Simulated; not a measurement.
## SrFeO3: parallel and opposed starts

A self-consistent run ends on one state, which hangs on the start. Several orders of SrFeO3 are therefore started and their energies compared.

Main program and level: unnamed code; PBEsol with U = 4.5 eV on Fe d; plane-wave spin-polarised DFT, collinear, default PAW files, self-consistent single point.

Experimental background.

“Neutron diffraction study of spin and charge ordering in SrFeO(3-delta)” (2012, arxiv:1207.0921) reports for SrFeO3, cubic perovskite, by single-crystal neutron diffraction (floating-zone crystal annealed at 5 kbar oxygen, 2 K): moment (ordered Fe4+ moment in helical phase I) 2.96 ± 0.012 μB.

### Step 1. Starting point

It takes space group Pm-3m (No. 221, cubic). The conventional cell has a = 3.829 Å, b = 3.829 Å, c = 3.829 Å, α = 90.00°, β = 90.00°, γ = 90.00°. Sr has 12 O at 2.71 Å nearest. Fe has 6 O at 1.91 Å nearest. Nearest to O lie 2 Fe at 1.91 Å and 4 Sr at 2.71 Å. Farther neighbours and most contacts between anions are not listed.

Coordinates:

```cif
data_structure
_symmetry_space_group_name_H-M 'P 1'
_symmetry_Int_Tables_number 1
_cell_length_a 3.8288
_cell_length_b 3.8288
_cell_length_c 3.8288
_cell_angle_alpha 90.000
_cell_angle_beta 90.000
_cell_angle_gamma 90.000
_cell_volume 56.13
loop_
_atom_site_label
_atom_site_type_symbol
_atom_site_fract_x
_atom_site_fract_y
_atom_site_fract_z
_atom_site_occupancy
Sr1 Sr 0.00000 0.00000 0.00000 1
Fe2 Fe 0.50000 0.50000 0.50000 1
O3 O 0.00000 0.50000 0.50000 1
O4 O 0.50000 0.00000 0.50000 1
O5 O 0.50000 0.50000 0.00000 1
```

### Step 2. Order 1, typed as ferro +

A self-consistent run from these starting moments shows which magnetic state they lead to.

All moments start parallel, the simplest order.

File input.yaml:

```yaml
crystal:
  lattice:
    - [3.8288137933, 0.0, 0.0]
    - [0.0, 3.8288137933, 0.0]
    - [0.0, 0.0, 3.8288137933]
  atoms:
    - { symbol: Sr, position: [0.0, 0.0, 0.0] }
    - { symbol: Fe, position: [0.5, 0.5, 0.5], spin: 4.0 }
    - { symbol: O, position: [0.0, 0.5, 0.5] }
    - { symbol: O, position: [0.5, 0.0, 0.5] }
    - { symbol: O, position: [0.5, 0.5, 0.0] }
magnetization:
  spin_polarized: true
kpoints:
  mp_grid: { grid: [8, 8, 8] }
hamiltonian:
  xc: pbesol
  hubbard: { sites: [{ species: Fe, l: d, u_eff: 4.5 }] }
scf:
  occupations: { method: fermi_dirac, width: 0.02 }
checkpoint:
  write: ground.run
  compress: false
  write_wavefunctions: false
  write_every: 100000
```

Run with:

```
$ dft run input.yaml --threads 4 --pin off --max-ram 15360MiB --backend cpu --events-out ev --progress --plain --runs-dir out
```

Numbers of over 12 decimals in the logs are rounded to 6 here.

The log of the run:

```text
Sr: projections on atomic orbitals take those of the free atom [Ar 3d10] 4s2 4p6 5s2, of charge +0.00 (hamiltonian.pseudopotentials.projection_atoms); the dataset's partial waves leave at most 2.8e-6 of an orbital's norm unspanned inside its sphere
Fe: projections on atomic orbitals take those of the free atom [Ne] 3s2 3p6 3d6 4s2, of charge +0.00 (hamiltonian.pseudopotentials.projection_atoms); the dataset's partial waves leave at most 1.1e-6 of an orbital's norm unspanned inside its sphere
O: projections on atomic orbitals take those of the free atom [He] 2s2 2p4, of charge +0.00 (hamiltonian.pseudopotentials.projection_atoms); the dataset's partial waves leave at most 1.9e-8 of an orbital's norm unspanned inside its sphere
Engine: dft, aarch64-unknown-linux-gnu
Pseudopotentials: kind: paw
Pseudopotential: Sr, paw, valence charge 10, recommended cutoff 420 eV (normal), Sr.paw
Pseudopotential: Fe, paw, valence charge 16, recommended cutoff 420 eV (normal), Fe.paw
Pseudopotential: O, paw, valence charge 6, recommended cutoff 420 eV (normal), O.paw
Functional definition: PBEsol
  exchange = pbesol_x
  correlation = pbesol_c
Crystal: 5 atoms, lattice volume = 56.130 Å³
Basis set: ecut = 420 eV, 1045 PW (Γ)
Bands: 29, of which v1, the nominal top of the filled ones, is band 22 counted from 1 (21 counted from 0)
Symmetry: 48 space group operations
Space group: Pm-3m (ITA 221), of the structure as read, at distance tolerance 3.8e-5 Å
Magnetic group: BNS 221.92 (UNI 1594), of the structure as read, at distance tolerance 3.8e-5 Å
k-points: 35 of 512
Non-local potential: Sr, projectors of the file, l = 0: 3, l = 1: 2, l = 2: 2
Non-local potential: Fe, projectors of the file, l = 0: 3, l = 1: 2, l = 2: 3, l = 3: 1
Non-local potential: O, projectors of the file, l = 0: 2, l = 1: 2, l = 2: 1
PAW form: soft (Blöchl's): semilocal exchange-correlation on the pseudo side does not see the compensation charge
PAW frozen core: Sr, regenerated for the run's functional, and the local potential with it (the file was generated under x = pbe(κ = 0.804, μ = 0.219515), c = pbe(β = 0.066725))
PAW frozen core: Fe, regenerated for the run's functional, and the local potential with it (the file was generated under x = pbe(κ = 0.804, μ = 0.219515), c = pbe(β = 0.066725))
PAW frozen core: O, regenerated for the run's functional, and the local potential with it (the file was generated under x = pbe(κ = 0.804, μ = 0.219515), c = pbe(β = 0.066725))
PAW one-centre angular grid: Sr, 110 points (default); XC on 64 Gauss nodes
PAW one-centre angular grid: Fe, 590 points (default); XC on 64 Gauss nodes
PAW one-centre angular grid: O, 110 points (default); XC on 64 Gauss nodes
Initial density: superposition of atomic densities (chi_scale 0.1, normalization cell, long waves kept (reshape's long-wave potential 0.00 eV rms))
Starting moments: Σ|m| = 4 μB on 1 of 5 sites
Initial wavefunctions: pseudopotential atomic-orbital guess
Functional: x = pbesol(κ = 0.804, μ = 0.123457), c = pbesol(β = 0.046)
SCF iter   1: F=—  HF=-9623.631671 eV  |F-HF|=—  |Δ(HF+E_count)|=         —  Δρ=3.71e-2 (↑3.71e-2 ↓3.70e-2)  dr2=2.16e0  dr2_m=1.78e-1  M=4.000 μB ∫|m|=4.222 μB  β_m=1.00  ethr=3.10e-3  ⟨swp⟩=7.7  Hψ=9820  notcnv=0
preconditioner: auto → Resta (q_TF=auto, 2.620 Å⁻¹)  ε∞=5.9  [insulator: Δε(μ)=0.129 eV  Ē_g=13.116 eV  σ=0.020 eV  W_gap=0.88  n_scr=18 (ndim 8)  ℏωp=28.9 eV  f_vac=0.000  D(μ)=0.15/eV (n_scr^D=0)  ε∞_Penn≈5.9]
spin=Collinear: Resta preconditioning applied to the charge; magnetization (m = ρ↑ − ρ↓) channel mixes plain (no charge-response kernel on spin).
SCF iter   2: F=—  HF=-9623.512104 eV  |F-HF|=—  |Δ(HF+E_count)|=   1.20e-1  Δρ=2.22e-2 (↑2.09e-2 ↓2.22e-2)  dr2=1.21e0  dr2_m=4.72e-3  M=4.000 μB ∫|m|=4.274 μB  β_m=1.00  ethr=3.10e-3  ⟨swp⟩=2.3  Hψ=2946  notcnv=0  defer=155
SCF iter   3: F=—  HF=-9623.400075 eV  |F-HF|=—  |Δ(HF+E_count)|=   1.12e-1  Δρ=9.19e-3 (↑9.19e-3 ↓9.14e-3)  dr2=2.09e-1  dr2_m=2.70e-3  M=4.000 μB ∫|m|=4.250 μB  β_m=0.30  ethr=2.74e-3  ⟨swp⟩=2.7  Hψ=3264  notcnv=0  defer=155
SCF iter   4: F=—  HF=-9623.416092 eV  |F-HF|=—  |Δ(HF+E_count)|=   1.60e-2  Δρ=6.10e-3 (↑6.10e-3 ↓5.36e-3)  dr2=4.74e-2  dr2_m=3.02e-3  M=4.000 μB ∫|m|=4.237 μB  β_m=0.30  ethr=4.75e-4  ⟨swp⟩=2.7  Hψ=3977  notcnv=0  defer=151
SCF iter   5: F=—  HF=-9623.443318 eV  |F-HF|=—  |Δ(HF+E_count)|=   2.72e-2  Δρ=3.86e-3 (↑3.51e-3 ↓3.86e-3)  dr2=5.54e-3  dr2_m=4.78e-3  M=4.000 μB ∫|m|=4.224 μB  β_m=0.30  ethr=1.08e-4  ⟨swp⟩=2.6  Hψ=3822  notcnv=0  defer=151
SCF iter   6: F=—  HF=-9623.464728 eV  |F-HF|=—  |Δ(HF+E_count)|=   2.14e-2  Δρ=4.49e-3 (↑1.79e-3 ↓4.49e-3)  dr2=5.70e-3  dr2_m=4.67e-3  M=4.000 μB ∫|m|=4.213 μB  β_m=0.30  ethr=1.26e-5  ⟨swp⟩=2.0  Hψ=3638  notcnv=0  defer=151
SCF iter   7: F=—  HF=-9623.474137 eV  |F-HF|=—  |Δ(HF+E_count)|=   9.41e-3  Δρ=2.20e-3 (↑2.18e-3 ↓2.20e-3)  dr2=9.06e-5  dr2_m=2.42e-3  M=4.000 μB ∫|m|=4.211 μB  β_m=0.30  ethr=1.26e-5  ⟨swp⟩=2.4  Hψ=2931  notcnv=0  defer=151
SCF iter   8: F=—  HF=-9623.479451 eV  |F-HF|=—  |Δ(HF+E_count)|=   5.31e-3  Δρ=1.84e-3 (↑1.77e-3 ↓1.84e-3)  dr2=6.13e-5  dr2_m=1.65e-3  M=4.000 μB ∫|m|=4.207 μB  β_m=0.30  ethr=2.06e-7  ⟨swp⟩=2.0  Hψ=3557  notcnv=0  defer=151
SCF iter   9: F=—  HF=-9623.482318 eV  |F-HF|=—  |Δ(HF+E_count)|=   2.87e-3  Δρ=1.57e-3 (↑1.57e-3 ↓1.15e-3)  dr2=1.07e-4  dr2_m=9.52e-4  M=4.000 μB ∫|m|=4.205 μB  β_m=0.30  ethr=1.39e-7  ⟨swp⟩=2.0  Hψ=3665  notcnv=0  defer=151
SCF iter  10: F=—  HF=-9623.483737 eV  |F-HF|=—  |Δ(HF+E_count)|=   1.42e-3  Δρ=1.20e-3 (↑1.18e-3 ↓1.20e-3)  dr2=6.17e-7  dr2_m=7.29e-4  M=4.000 μB ∫|m|=4.202 μB  β_m=0.30  ethr=1.39e-7  ⟨swp⟩=2.0  Hψ=3193  notcnv=0  defer=151
Mixer restart at iter 10: flushing history
spin-set hold released at iteration 10 (site moments contracting): the magnetisation degrees of freedom join the quasi-Newton model from the next iteration; the mixer history was flushed
SCF iter  11: F=—  HF=-9623.484516 eV  |F-HF|=—  |Δ(HF+E_count)|=   7.78e-4  Δρ=1.01e-3 (↑9.76e-4 ↓1.01e-3)  dr2=1.59e-6  dr2_m=5.09e-4  M=4.000 μB ∫|m|=4.199 μB  β_m=0.64  ethr=1.40e-9  ⟨swp⟩=3.0  Hψ=4862  notcnv=0  defer=151
SCF iter  12: F=—  HF=-9623.485514 eV  |F-HF|=—  |Δ(HF+E_count)|=   9.99e-4  Δρ=2.22e-4 (↑2.22e-4 ↓2.18e-4)  dr2=1.78e-6  dr2_m=2.38e-5  M=4.000 μB ∫|m|=4.191 μB  β_m=0.82  ethr=1.40e-9  ⟨swp⟩=3.9  Hψ=5502  notcnv=0  defer=151
SCF iter  13: F=—  HF=-9623.485537 eV  |F-HF|=—  |Δ(HF+E_count)|=   2.29e-5  Δρ=1.46e-4 (↑6.83e-5 ↓1.46e-4)  dr2=2.24e-5  dr2_m=8.80e-7  M=4.000 μB ∫|m|=4.189 μB  β_m=0.61  ethr=1.40e-9  ⟨swp⟩=2.6  Hψ=3781  notcnv=0  defer=151
SCF iter  14: F=—  HF=-9623.485534 eV  |F-HF|=—  |Δ(HF+E_count)|=   3.18e-6  Δρ=4.95e-5 (↑3.26e-5 ↓4.95e-5)  dr2=2.48e-6  dr2_m=7.04e-8  M=4.000 μB ∫|m|=4.189 μB  β_m=0.47  ethr=1.40e-9  ⟨swp⟩=2.9  Hψ=3833  notcnv=0  defer=151
SCF iter  15: F=—  HF=-9623.485534 eV  |F-HF|=—  |Δ(HF+E_count)|=   3.09e-7  Δρ=1.61e-5 (↑9.89e-6 ↓1.61e-5)  dr2=2.10e-7  dr2_m=1.38e-8  M=4.000 μB ∫|m|=4.189 μB  β_m=0.73  ethr=1.40e-9  ⟨swp⟩=2.0  Hψ=3175  notcnv=0  defer=151
SCF iter  16: F=-9623.485534 eV  HF=-9623.485534 eV  |F-HF|=2.38e-8  |Δ(HF+E_count)|=   3.36e-9  Δρ=5.55e-6 (↑3.65e-6 ↓5.55e-6)  dr2=2.93e-8  dr2_m=1.02e-9  M=4.000 μB ∫|m|=4.189 μB  ethr=2.27e-10  ⟨swp⟩=2.2  Hψ=3864  notcnv=0
SCF 1 converged in 16 iterations: F = -9623.485534 eV  dr2 = 2.93e-8
  greatest PAW one-centre occupation: 1.001 electrons in one spin orbital (limit 2), on the Fe atom at site 1 (counted from 0), in its partial waves of l = 1
SCF converged after 16 iterations
Magnetization: 4.0000 μB (24.0000 up, 20.0000 down)
Absolute magnetization: 4.2031 μB (∫|ρ↑−ρ↓|, with the PAW one-centre terms)
Spin contamination: 0.1710 ħ² per cell (⟨S²⟩ above its minimum at these occupations)
Per-site moments (μB) at R_I (Å): [(0.00871176, 1.116794), (3.409301, 0.789693), (0.062830, 0.789693), (0.062830, 0.789693), (0.062830, 0.789693)]
Free energy (F): -9623.485534 eV
Harris-Foulkes:  -9623.485534 eV  (|F-HF|=2.38e-8)
Internal energy: -9623.485201 eV  (E = F + TS)
E sigma→0 (E₀):  -9623.485368 eV
Entropy (-TS):   -0.000332 eV (-0.066 meV/atom)
Fermi energy:    10.711509 eV
--- Per-component energies (eV) ---
  E_band       = -372.924083
  E_kinetic    = 1110.061927
  E_local      = -4332.072076  (includes V_loc(G=0)·N_el)
  E_nonlocal   = 567.946670
  E_hartree    = 1659.806748
  E_xc         = -507.422607
  E_vxc        = -593.616374  (∫ρ·V_xc dr)
  E_hubbard    = 2.449140  (on-site DFT+U / exact-exchange correction)
  E_vhub       = -8.328077  (the Hubbard potential's part of the band-sum identity)
  E_paw        = -4431.675207  (= ΣΔE_a)
  E_vpaw       = -436.547749  (= ΣTr[D̂ρ^β])
  E_aug_tail   = 0.008673  (compensation charges beyond the density's cutoff)
  E_ewald      = -3693.007883
  E_core_change = 0.419413  (= ΣΔE_core)
  E_smearing   = -0.000332  (= −TS)
  E_closure    = -0.000000  (closes the sum)
  Σ components = -9623.485534   (vs F -9623.485534, Δ=0.00e0)
Occupation matrices written to <dir>
```

Wall time 3.1 s (4 threads of Arm Neoverse V2, shared host); peak memory 0.43 GiB; 9.9 s of CPU time.

Site moment by atom:

```csv
atom,site moment (μB)
Sr1,0.01
Fe2,3.41
O3,0.06
O4,0.06
O5,0.06
```

The run ends ferromagnetic, with moments up to 3.41 μB.

### Step 3. Run 2 (antiferro q=(1/2,1/2,1/2) +−)

Wavevectors q are in fractions of the reciprocal vectors of the first cell as typed.

Now an order with opposed moments, at the same cutoff and smearing.

The shells start from the occupation matrices of the lowest run so far, in the hope that the orders share one orbital state.

This order needs a doubled cell of 10 atoms.

File input.yaml:

```yaml
crystal:
  lattice:
    - [7.6576275866, 0.0, 0.0]
    - [3.8288137933, 3.8288137933, 0.0]
    - [3.8288137933, 0.0, 3.8288137933]
  atoms:
    - { symbol: Sr, position: [0.0, 0.0, 0.0] }
    - { symbol: Sr, position: [0.5, 0.0, 0.0] }
    - { symbol: Fe, position: [0.75, 0.5, 0.5], spin: 4.0 }
    - { symbol: Fe, position: [0.25, 0.5, 0.5], spin: -4.0 }
    - { symbol: O, position: [0.5, 0.5, 0.5] }
    - { symbol: O, position: [0.0, 0.5, 0.5] }
    - { symbol: O, position: [0.0, 0.0, 0.5] }
    - { symbol: O, position: [0.5, 0.0, 0.5] }
    - { symbol: O, position: [0.0, 0.5, 0.0] }
    - { symbol: O, position: [0.5, 0.5, 0.0] }
magnetization:
  spin_polarized: true
kpoints:
  mp_grid: { grid: [4, 8, 8] }
hamiltonian:
  xc: pbesol
  hubbard:
    occupation_matrices:
      a1_more:
        matrix:
          - [0.8749, 0.0, 0.0, 0.0, 0.0]
          - [0.0, 0.9972, 0.0, 0.0, 0.0]
          - [0.0, 0.0, 0.9972, 0.0, 0.0]
          - [0.0, 0.0, 0.0, 0.8749, 0.0]
          - [0.0, 0.0, 0.0, 0.0, 0.9972]
      a1_less:
        matrix:
          - [0.2989, 0.0, 0.0, 0.0, 0.0]
          - [0.0, 0.1797, 0.0, 0.0, 0.0]
          - [0.0, 0.0, 0.1797, 0.0, 0.0]
          - [0.0, 0.0, 0.0, 0.2989, 0.0]
          - [0.0, 0.0, 0.0, 0.0, 0.1797]
    sites:
      - { site: 2, l: d, u_eff: 4.5, starting_ns: [{ spin: up, occupation_matrix: a1_more }, { spin: down, occupation_matrix: a1_less }] }
      - { site: 3, l: d, u_eff: 4.5, starting_ns: [{ spin: up, occupation_matrix: a1_less }, { spin: down, occupation_matrix: a1_more }] }
scf:
  occupations: { method: fermi_dirac, width: 0.02 }
  lower_state_search: "off"
checkpoint:
  write: ground.run
  compress: false
  write_wavefunctions: false
  write_every: 100000
```

The log of the run:

```text
[...]
Crystal: 10 atoms, lattice volume = 112.259 Å³
Basis set: ecut = 420 eV, 2133 PW (Γ)
Bands: 58, of which v1, the nominal top of the filled ones, is band 44 counted from 1 (43 counted from 0)
Symmetry: 48 space group operations
[...]
k-points: 19 of 256
[...]
Starting moments: Σ|m| = 8 μB on 2 of 10 sites
Starting magnetic order: antiferromagnet; a translation exchanges its spin sublattices: spin-degenerate at every k-point
[...]
SCF iter   1: F=—  HF=-19246.787133 eV  |F-HF|=—  |Δ(HF+E_count)|=         —  Δρ=3.67e-2 (↑3.67e-2 ↓3.67e-2)  dr2=4.65e0  dr2_m=1.52e-1  M=0.000 μB ∫|m|=7.342 μB  β_m=1.00  ethr=3.10e-3  ⟨swp⟩=7.3  Hψ=4613  notcnv=0  defer=14
[...]
spin=Collinear: Kerker preconditioning applied to the charge; magnetization (m = ρ↑ − ρ↓) channel mixes plain (no charge-response kernel on spin).
SCF iter   2: F=—  HF=-19246.641449 eV  |F-HF|=—  |Δ(HF+E_count)|=   1.46e-1  Δρ=2.27e-2 (↑2.27e-2 ↓2.27e-2)  dr2=2.67e0  dr2_m=1.96e-2  M=0.000 μB ∫|m|=7.579 μB  β_m=1.00  ethr=3.10e-3  ⟨swp⟩=2.0  Hψ=1390  notcnv=0  defer=139
[...]
SCF iter  19: F=-19246.270380 eV  HF=-19246.270381 eV  |F-HF|=3.32e-8  |Δ(HF+E_count)|=   6.35e-9  Δρ=2.81e-6 (↑2.81e-6 ↓2.81e-6)  dr2=2.94e-8  dr2_m=3.78e-10  M=0.000 μB ∫|m|=7.421 μB  ethr=1.14e-10  ⟨swp⟩=2.0  Hψ=1989  notcnv=0
SCF 1 converged in 19 iterations: F = -19246.270380 eV  dr2 = 2.94e-8
[...]
SCF converged after 19 iterations
Magnetization: 0.0000 μB (44.0000 up, 44.0000 down)
Absolute magnetization: 7.4264 μB (∫|ρ↑−ρ↓|, with the PAW one-centre terms)
[...]
Per-site moments (μB) at R_I (Å): [(-4.125446827658628e-16, 1.116794), (4.646863576075544e-16, 1.116794), (3.295894, 0.789693), (-3.295894, 0.789693), (-9.788262891502453e-17, 0.789693), (1.474643026392019e-16, 0.789693), (-1.0832073414493705e-17, 0.789693), (-8.505245626703959e-18, 0.789693), (-3.655010493803898e-17, 0.789693), (-7.20158297874563e-18, 0.789693)]
Free energy (F): -19246.270380 eV
[...]
Internal energy: -19246.258658 eV  (E = F + TS)
E sigma→0 (E₀):  -19246.264519 eV
Entropy (-TS):   -0.011723 eV (-1.172 meV/atom)
Fermi energy:    10.408599 eV
[...]
--- Specified on-site occupations, and those of the state reported ---
  electrons in the specified blocks: 11.7566 specified, 11.8547 found
  site 2 (l=d) ↓: largest change of an orbital's occupation 0.0727; electrons 1.1369 specified, 1.2088 found; spectral distance 0.1112
  site 3 (l=d) ↑: largest change of an orbital's occupation 0.0727; electrons 1.1369 specified, 1.2088 found; spectral distance 0.1112
[...]
Occupation matrices written to <dir>
```

It took 3.1 s on 4 threads; peak memory 0.63 GiB.

Site moment by atom:

```
atom  site moment (μB)
 Sr1              0.00
 Sr2              0.00
 Fe3              3.30
 Fe4             -3.30
  O5              0.00
  O6              0.00
  O7              0.00
  O8              0.00
  O9              0.00
 O10              0.00
```

The run ends antiferromagnetic, with moments up to 3.30 μB, 70.1 meV an atom above the first run in free energy.

### Step 4. Start 3: antiferro q=(0,1/2,1/2) +−

The density is converged from the given moments; the state reached depends on that start.

The shells start from the occupation matrices of the lowest run so far, in the hope that the orders share one orbital state.

This order needs a doubled cell of 10 atoms.

This run holds the same structure in another cell (a 7.658 → 3.829 Å, b 5.415 → 7.658 Å, α 60.0 → 45.0°, β 45.0 → 90.0°, γ 45.0 → 90.0°).

input.yaml, the sections that differ from step 3:

```yaml
crystal:
  lattice:
    - [3.8288137933, 0.0, 0.0]
    - [0.0, 7.6576275866, 0.0]
    - [0.0, 3.8288137933, 3.8288137933]
  atoms:
    - { symbol: Sr, position: [0.0, 0.0, 0.0] }
    - { symbol: Sr, position: [0.0, 0.5, 0.0] }
    - { symbol: Fe, position: [0.5, 0.0, 0.5], spin: 4.0 }
    - { symbol: Fe, position: [0.5, 0.5, 0.5], spin: -4.0 }
    - { symbol: O, position: [0.0, 0.0, 0.5] }
    - { symbol: O, position: [0.0, 0.5, 0.5] }
    - { symbol: O, position: [0.5, 0.75, 0.5] }
    - { symbol: O, position: [0.5, 0.25, 0.5] }
    - { symbol: O, position: [0.5, 0.25, 0.0] }
    - { symbol: O, position: [0.5, 0.75, 0.0] }
kpoints:
  mp_grid: { grid: [8, 4, 8] }
# magnetization, hamiltonian, scf, checkpoint: as in step 3
```

The log of the run:

```text
[...]
Crystal: 10 atoms, lattice volume = 112.259 Å³
Basis set: ecut = 420 eV, 2137 PW (Γ)
Bands: 58, of which v1, the nominal top of the filled ones, is band 44 counted from 1 (43 counted from 0)
Symmetry: 16 space group operations
[...]
k-points: 45 of 256
[...]
Starting moments: Σ|m| = 8 μB on 2 of 10 sites
[...]
Free energy (F): -19246.603303 eV
[...]
Internal energy: -19246.600142 eV  (E = F + TS)
E sigma→0 (E₀):  -19246.601723 eV
Entropy (-TS):   -0.003161 eV (-0.316 meV/atom)
Fermi energy:    10.474801 eV
[...]
--- Specified on-site occupations, and those of the state reported ---
  electrons in the specified blocks: 11.7566 specified, 11.8309 found
[...]
Occupation matrices written to <dir>
[key lines of the parts left out:]
SCF converged after 17 iterations
Magnetization: 0.0000 μB (44.0000 up, 44.0000 down)
```

Run time: 7.7 s. Hardware: 4 threads; peak memory 0.8 GiB.

(Continued in part 2 of 2.)

[Logs and program files are shortened in this print: banners, set-up blocks, solver, clock and traceback lines can be left out without a mark of their own.]

[Logs are printed without paths, hosts, clocks, repeated set-up lines and the standing remarks that a program may print on its own settings, such as how far it seeks lower states.]

[Hosts, paths, dates, database ids (printed as entryN), source tags and the programs' standing remarks are cut or masked in the printed files.]

[Where a cell is said to come from a database of computed structures, the database is the Materials Project.]
